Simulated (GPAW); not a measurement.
# Cost against accuracy in the optics of Be4NiGe

Settings are changed, step by step, from a base run on Be4NiGe.

Method: DFT, revPBE, plane-wave PAW (GPAW data sets), scalar-relativistic, RPA, optical limit, in GPAW 26.7.0.

## Step 1: The starting structure

The structure is cubic, space group F-43m (No. 216). The conventional cell has a = 6.132 Å, b = 6.132 Å, c = 6.132 Å, α = 90.00°, β = 90.00°, γ = 90.00°. Ge has 12 Be at 2.55 Å and 4 Ni at 2.66 Å nearest. Ni has 12 Be at 2.54 Å and 4 Ge at 2.66 Å nearest. Nearest to Be lie 6 Be at 2.14 to 2.20 Å and 3 Ni at 2.54 Å and 3 Ge at 2.55 Å. Farther neighbours are not listed.

## Step 2: Ground state

First the ground state: is it a metal or has it a gap?

This step: DFT, revPBE, plane-wave PAW (GPAW data sets), scalar-relativistic, ground state (GPAW 26.7.0).

gs.py reads:

```python
from ase import Atoms
from ase.dft.bandgap import bandgap
from gpaw import GPAW, PW, FermiDirac

atoms = Atoms(['Ge', 'Ni', 'Be', 'Be', 'Be', 'Be'],
              cell=[[0.000000000000, 3.065908000000, 3.065908000000],
                    [3.065908000000, 0.000000000000, 3.065908000000],
                    [3.065908000000, 3.065908000000, 0.000000000000]],
              scaled_positions=[[0.000000000000, 0.000000000000, 0.000000000000],
                                [0.250000000000, 0.250000000000, 0.250000000000],
                                [0.130208000000, 0.623264000000, 0.623264000000],
                                [0.623264000000, 0.623264000000, 0.623264000000],
                                [0.623264000000, 0.623264000000, 0.130208000000],
                                [0.623264000000, 0.130208000000, 0.623264000000]],
              pbc=[True, True, True])
atoms.set_initial_magnetic_moments([0.0, 1.0, 0.0, 0.0, 0.0, 0.0])
atoms.calc = GPAW(mode=PW(450), xc='revPBE', kpts={'size': (6, 6, 6), 'gamma': True},
                  occupations=FermiDirac(0.05), maxiter=150, txt='gs.txt')
print('energy (eV)', atoms.get_potential_energy())
print('Fermi level (eV)', atoms.calc.get_fermi_level())
print('valence electrons', atoms.calc.get_number_of_electrons())
print('gap (eV)', bandgap(atoms.calc, output=None)[0])
print('direct gap (eV)', bandgap(atoms.calc, direct=True, output=None)[0])
print('moments', atoms.get_magnetic_moments().round(3).tolist())
atoms.calc.write('gs.gpw')
```

Command:

```
$ OMP_NUM_THREADS=1 python gs.py
```

Numbers of over 12 decimals in the logs are rounded to 6 here.

The program printed:

```text
__  _  _
 | _ |_)|_||  |
 |__||  | ||/\| - 26.7.0

Versions:
  Python: 3.12.14
  ASE:    3.29.0
  Numpy:  2.5.5
  Scipy:  1.18.1
  Libxc:  7.0.0

Input parameters:
  mode=PW(ecut=450.000000),
  kpts=MonkhorstPack(size=(6, 6, 6), gamma=True),
  maxiter=150,
  occupations=Occupations(name='fermi-dirac', width=0.05, fixmagmom=False),
  xc=XC(name='revPBE')

Diagonalizing LCAO Hamiltonian
Converting LCAO to pw mode

[...]
|          7 |         4.638 |     1.000 |         4.639 |     1.000 |
[...]
|         20 |        13.375 |     0.000 |        13.375 |     0.000 |
|         21 |        13.375 |     0.000 |        13.375 |     0.000 |

No gap
No difference between direct/indirect transitions

--- standard output ---
energy (eV) -24.970796
Fermi level (eV) 9.052660
valence electrons 28.0
gap (eV) 0.0
direct gap (eV) 0.0
moments [0.0, 0.0, 0.0, 0.0, 0.0, 0.0]
[key lines of the parts left out:]
Converged in 12 steps
Free energy:     -24.978246
dipole moment: (-24.614233, -24.614233, -24.614233)  # |e|*Ang
```

Run time: 25 s. Hardware: 1 thread of Arm Neoverse V2, shared host; peak memory 0.18 GiB.

Numbers from this step:

```
energy       : -24.97 eV
Fermi energy : 9.053 eV
electrons    : 28
```

There are states at the Fermi level within the smearing, so the occupations stay smeared and the carriers get a Drude term.

## Step 3: Bands for the response

The response needs many more empty bands than the density does.

This step: DFT, revPBE, plane-wave PAW (GPAW data sets), scalar-relativistic, bands at fixed density (GPAW 26.7.0).

nscf.py reads:

```python
from ase.dft.bandgap import bandgap
from gpaw import GPAW, FermiDirac

calc = GPAW('gs.gpw').fixed_density(kpts={'size': (10, 10, 10), 'gamma': True}, nbands=41, convergence={'bands': 35},
                                    occupations=FermiDirac(0.05), txt='nscf.txt')
print('gap (eV)', bandgap(calc, output=None)[0])
print('direct gap (eV)', bandgap(calc, direct=True, output=None)[0])
print('top band over the Fermi level (eV)', min(calc.get_eigenvalues(kpt=k)[34] for k in range(len(calc.get_ibz_k_points()))) - calc.get_fermi_level())
calc.write('full.gpw', mode='all')
```

Command:

```
$ OMP_NUM_THREADS=1 python nscf.py
```

The program printed:

```text
Diagonalizing LCAO Hamiltonian
Converting LCAO to pw mode
convergence criteria:
- Maximum integral of absolute [eigenst]ate change: 4e-08 eV^2 / valence electron
maximum number of iterations: 150

SCF iterations
|iter     |      energy | eigst |  dens |  magmom |
|iter:   1||             | +2.52 |       |  +0.0000|
|iter:   2||             | +1.64 |       |  +0.0000|
|iter:   3||             | +0.94 |       |  +0.0000|
[...]
|iter:  15||             | -6.32 |       |  +0.0000|
|iter:  16||             | -6.97 |       |  +0.0000|
|iter:  17||             | -7.51c|       |  +0.0000|
SCF steps: 17
  __  _  _
 | _ |_)|_||  |
 |__||  | ||/\| - 26.7.0

Versions:
  Python: 3.12.14
  ASE:    3.29.0
  Numpy:  2.5.5
  Scipy:  1.18.1
  Libxc:  7.0.0

Input parameters:
  mode=PW(ecut=450.000000),
  convergence={'bands': 35},
  gpts=array([24, 24, 24]),
  kpts=MonkhorstPack(size=(10, 10, 10), gamma=True),
  maxiter=150,
  nbands=41,
  occupations=Occupations(name='fermi-dirac', width=0.05, fixmagmom=False),
  parallel={},
  xc=XC(name='revPBE')

--- standard output ---
gap (eV) 0.0
direct gap (eV) 0.0
top band over the Fermi level (eV) 18.059375
```

Run time: 2.5 min. Hardware: 1 thread; peak memory 0.27 GiB.

## Step 4: Dielectric function, RPA

Local fields let the induced charge screen the field inside the cell, which as a rule lowers ε, most along directions where the density is uneven.

This step: DFT, revPBE, plane-wave PAW (GPAW data sets), scalar-relativistic, RPA, optical limit (GPAW 26.7.0).

df.py reads:

```python
from gpaw.response.df import DielectricFunction

df = DielectricFunction('full.gpw', frequencies={'type': 'nonlinear', 'domega0': 0.03, 'omega2': 8},
                        ecut=80,
                        eta=0.05,
                        nbands=35,
                        rate=0.2,
                        txt='df.txt')
for direction in ['x']:
    df.get_dielectric_function(xc='RPA', direction=direction, filename=f'df_{direction}.csv')
```

Command:

```
$ OMP_NUM_THREADS=1 python df.py
```

The program printed:

```text
Using integrator: PointIntegrator
NonLinearFrequencyDescriptor(from 0.000 to 86.247 eV, 527 points)
Nonperiodic BCs:  [False False False]
Using integrator: PointIntegrator
NonLinearFrequencyDescriptor(from 0.000 to 86.247 eV, 527 points)
Nonperiodic BCs:  [False False False]
Using integrator: PointIntegrator

Calculating chi0 body with:
    Ground state adapter containing:
    Number of spins: 2
    Number of kpoints: 1000
    Number of irreducible kpoints: 47
    Number of completely occupied states: 13
    Number of partially occupied states: 17

[...]
Integral kind: spectral function wings

Calculating drude chi0 with:
    Number of frequency points:527
    Plasma frequency decay rate: 0.2 eV

    Ground state adapter containing:
    Number of spins: 2
    Number of kpoints: 1000
    Number of irreducible kpoints: 47
    Number of completely occupied states: 13
    Number of partially occupied states: 17

Symmetries of q_c:
    Direct symmetries (Uq -> q): 24
    Indirect symmetries (TUq -> q): 24
In total 48 allowed symmetries.

47 groups of equivalent kpoints. 95.3% reduction.

Integral kind: intraband
Plasma frequency:
[[4.25+0.j 0.  +0.j 0.  +0.j]
 [0.  -0.j 4.25+0.j 0.  -0.j]
 [0.  +0.j 0.  -0.j 4.25+0.j]]
```

Elapsed: 23 s, on 1 thread; peak memory 0.43 GiB.

The Im ε, E ∥ x has structure finer than the step of the table below, so its rows give means over 0.5 eV, whole bins alone (the curve runs from 0.619 to 18.0 eV). Peaks (eV: height): 0.65: 83.5, 0.98: 71.1, 1.35: 65.0, 3.26: 29.4.

Sum at mesh points, not converged in k. Im ε, E ∥ x against photon energy; means over each step:

```tsv
photon energy (eV)	Im ε, E ∥ x
1.0	50.0
1.5	46.1
2.0	25.3
2.5	20.2
3.0	21.7
3.5	21.9
4.0	13.7
4.5	10.9
5.0	9.84
5.5	7.58
6.0	6.24
6.5	5.47
7.0	4.56
7.5	4.51
8.0	3.35
8.5	2.73
9.0	2.26
9.5	1.82
10.0	1.89
10.5	1.80
11.0	1.30
11.5	0.958
12.0	0.874
12.5	0.807
13.0	0.641
13.5	0.529
14.0	0.550
14.5	0.495
15.0	0.443
15.5	0.379
16.0	0.320
16.5	0.301
17.0	0.296
17.5	0.250
```

## Step 5: One more variant

In this try the input is made faulty on purpose, to show what that does.

Changes to df.py since step 4:

```diff
@@ -4,3 +4,3 @@
                         ecut=80,
-                        eta=0.05,
+                        eta=2.0,
                         nbands=35,
```

Command:

```
$ OMP_NUM_THREADS=1 python df.py
```

The program printed:

```text
Using integrator: PointIntegrator
NonLinearFrequencyDescriptor(from 0.000 to 86.247 eV, 527 points)
Nonperiodic BCs:  [False False False]
Using integrator: PointIntegrator
NonLinearFrequencyDescriptor(from 0.000 to 86.247 eV, 527 points)
Nonperiodic BCs:  [False False False]
Using integrator: PointIntegrator

Calculating chi0 body with:
    Ground state adapter containing:
    Number of spins: 2
    Number of kpoints: 1000
    Number of irreducible kpoints: 47
    Number of completely occupied states: 13
    Number of partially occupied states: 17

    Linear response parametrization:
    q_c: [0.0, 0.0, 0.0]
    Number of frequency points: 527
    Planewave cutoff: 80.0
    Number of bands: 35
    Number of planewaves: 89
    Broadening (eta): 2.0

Integrating chi0 body.

Symmetries of q_c:
    Direct symmetries (Uq -> q): 24
    Indirect symmetries (TUq -> q): 24
In total 48 allowed symmetries.

47 groups of equivalent kpoints. 95.3% reduction.

Integral kind: spectral function

Calculating chi0 optical extensions with:
    Ground state adapter containing:
    Number of spins: 2
    Number of kpoints: 1000
    Number of irreducible kpoints: 47
    Number of completely occupied states: 13
    Number of partially occupied states: 17

    Linear response parametrization:
    Number of frequency points: 527
    Planewave cutoff: 80.0
    Number of bands: 35
    Number of planewaves: 89
    Broadening (eta): 2.0
Integrating chi0 head and wings.

Symmetries of q_c:
    Direct symmetries (Uq -> q): 24
    Indirect symmetries (TUq -> q): 24
In total 48 allowed symmetries.

47 groups of equivalent kpoints. 95.3% reduction.

Integral kind: spectral function wings

Calculating drude chi0 with:
    Number of frequency points:527
    Plasma frequency decay rate: 0.2 eV

    Ground state adapter containing:
    Number of spins: 2
    Number of kpoints: 1000
    Number of irreducible kpoints: 47
    Number of completely occupied states: 13
    Number of partially occupied states: 17

Symmetries of q_c:
    Direct symmetries (Uq -> q): 24
    Indirect symmetries (TUq -> q): 24
In total 48 allowed symmetries.

47 groups of equivalent kpoints. 95.3% reduction.

Integral kind: intraband
Plasma frequency:
[[4.25+0.j 0.  +0.j 0.  +0.j]
 [0.  -0.j 4.25+0.j 0.  -0.j]
 [0.  +0.j 0.  -0.j 4.25+0.j]]
```

Wall time 24 s (1 thread); peak memory 0.43 GiB.

The run finished. A setting was moved off its sound value on purpose, so it serves as a test and not as the result.

The fault put into the input: a broadening of electronvolts.

The base run's input doesn't have this fault.

The Im ε has structure finer than the step of the table below, so its rows give means over 0.5 eV, whole bins alone (the curve runs from 0.619 to 18.0 eV). Peaks (eV: height): sound run 0.65: 83.5, 0.98: 71.1, 1.35: 65.0, 3.26: 29.4.

The runs together. Im ε against photon energy; means over each step:

```tsv
photon energy (eV)	sound run	this run
1.0	50.0	16.0
1.5	46.1	12.9
2.0	25.3	12.6
2.5	20.2	12.3
3.0	21.7	11.7
3.5	21.9	11.0
4.0	13.7	10.0
4.5	10.9	9.04
5.0	9.84	8.07
5.5	7.58	7.16
6.0	6.24	6.34
6.5	5.47	5.61
7.0	4.56	4.95
7.5	4.51	4.38
8.0	3.35	3.86
8.5	2.73	3.41
9.0	2.26	3.01
9.5	1.82	2.66
10.0	1.89	2.36
10.5	1.80	2.09
11.0	1.30	1.85
11.5	0.958	1.64
12.0	0.874	1.46
12.5	0.807	1.30
13.0	0.641	1.16
13.5	0.529	1.04
14.0	0.550	0.934
14.5	0.495	0.844
15.0	0.443	0.765
15.5	0.379	0.695
16.0	0.320	0.633
16.5	0.301	0.579
17.0	0.296	0.531
17.5	0.250	0.489
```

## Step 6: Fewer bands

Against step 4, at the same geometry, the band count changes.

How many empty bands does the window need?

Changes to df.py since step 5:

```diff
@@ -4,4 +4,4 @@
                         ecut=80,
-                        eta=2.0,
-                        nbands=35,
+                        eta=0.05,
+                        nbands=21,
                         rate=0.2,
```

Command:

```
$ OMP_NUM_THREADS=1 python df.py
```

The program printed:

```text
Using integrator: PointIntegrator
NonLinearFrequencyDescriptor(from 0.000 to 72.254 eV, 509 points)
Nonperiodic BCs:  [False False False]
Using integrator: PointIntegrator
NonLinearFrequencyDescriptor(from 0.000 to 72.254 eV, 509 points)
Nonperiodic BCs:  [False False False]
Using integrator: PointIntegrator

Calculating chi0 body with:
    Ground state adapter containing:
    Number of spins: 2
    Number of kpoints: 1000
    Number of irreducible kpoints: 47
    Number of completely occupied states: 13
    Number of partially occupied states: 17

[...]
Integral kind: spectral function wings

Calculating drude chi0 with:
    Number of frequency points:509
    Plasma frequency decay rate: 0.2 eV

    Ground state adapter containing:
    Number of spins: 2
    Number of kpoints: 1000
    Number of irreducible kpoints: 47
    Number of completely occupied states: 13
    Number of partially occupied states: 17

Symmetries of q_c:
    Direct symmetries (Uq -> q): 24
    Indirect symmetries (TUq -> q): 24
In total 48 allowed symmetries.

47 groups of equivalent kpoints. 95.3% reduction.

Integral kind: intraband
Plasma frequency:
[[4.25+0.j 0.  +0.j 0.  +0.j]
 [0.  -0.j 4.25+0.j 0.  -0.j]
 [0.  +0.j 0.  -0.j 4.25+0.j]]
```

Run time: 14 s. Hardware: 1 thread; peak memory 0.44 GiB.

The runs together. Table of Im ε by photon energy; read off at these points:

```tsv
photon energy (eV)	base run	fewer bands
0.65	83.3	83.2
1.00	67.1	67.2
1.35	64.8	64.8
1.50	41.2	41.2
1.66	39.0	39.0
2.00	24.9	25.0
2.50	22.3	22.3
3.00	19.0	19.0
3.26	29.3	29.3
3.50	21.6	21.7
4.00	14.0	14.0
4.50	10.8	10.8
5.00	11.1	11.1
5.50	6.93	6.97
6.00	6.01	6.00
6.50	5.30	5.23
7.00	4.98	4.99
7.50	4.74	4.68
8.00	3.17	3.02
8.50	2.70	2.46
9.00	2.27	-
9.50	1.76	-
10.00	1.86	-
10.50	1.86	-
11.00	1.22	-
11.50	0.854	-
12.00	0.863	-
12.50	0.820	-
13.00	0.654	-
13.50	0.517	-
14.00	0.565	-
14.50	0.469	-
15.00	0.436	-
15.50	0.408	-
16.00	0.338	-
16.50	0.304	-
17.00	0.300	-
17.50	0.253	-
18.00	0.243	-
```

The most distinct maxima of the Im ε (base run) lie at 0.65, 0.98, 1.35 and 3.26 eV, the highest at 0.651 eV.

## Step 7: What came out

In words: The carriers' damping of 0.2 eV is typed, not computed; it shapes the response at the lowest energies. The magnetic state comes from one start and need not be the lowest. The curves end at 18 eV, about where the summed bands run out. In this version of GPAW the matrix elements of the optical limit are incomplete, which can lower ε − 1 by up to a tenth where first-row anions or d states rule, and shift it by more in d metals. GPAW's carrier term has the form −ωp²/(ω + i·rate)², which damps like twice the rate and fails at low energy, so the curves leave the lowest energies out. In the base run the sum runs over mesh points 0.18 Å⁻¹ apart with no interpolation, so peaks are partly noise of the mesh, and the Drude plasma energy, a sum over the Fermi surface, isn't converged.

[Machine, clock and banner lines and Python warnings are left out of the logs.]

[Logs are printed without paths, hosts, clocks, repeated set-up lines and the standing remarks that a program may print on its own settings, such as how far it seeks lower states.]

[Hosts, paths, dates, database ids (printed as entryN), source tags and the programs' standing remarks are cut or masked in the printed files.]
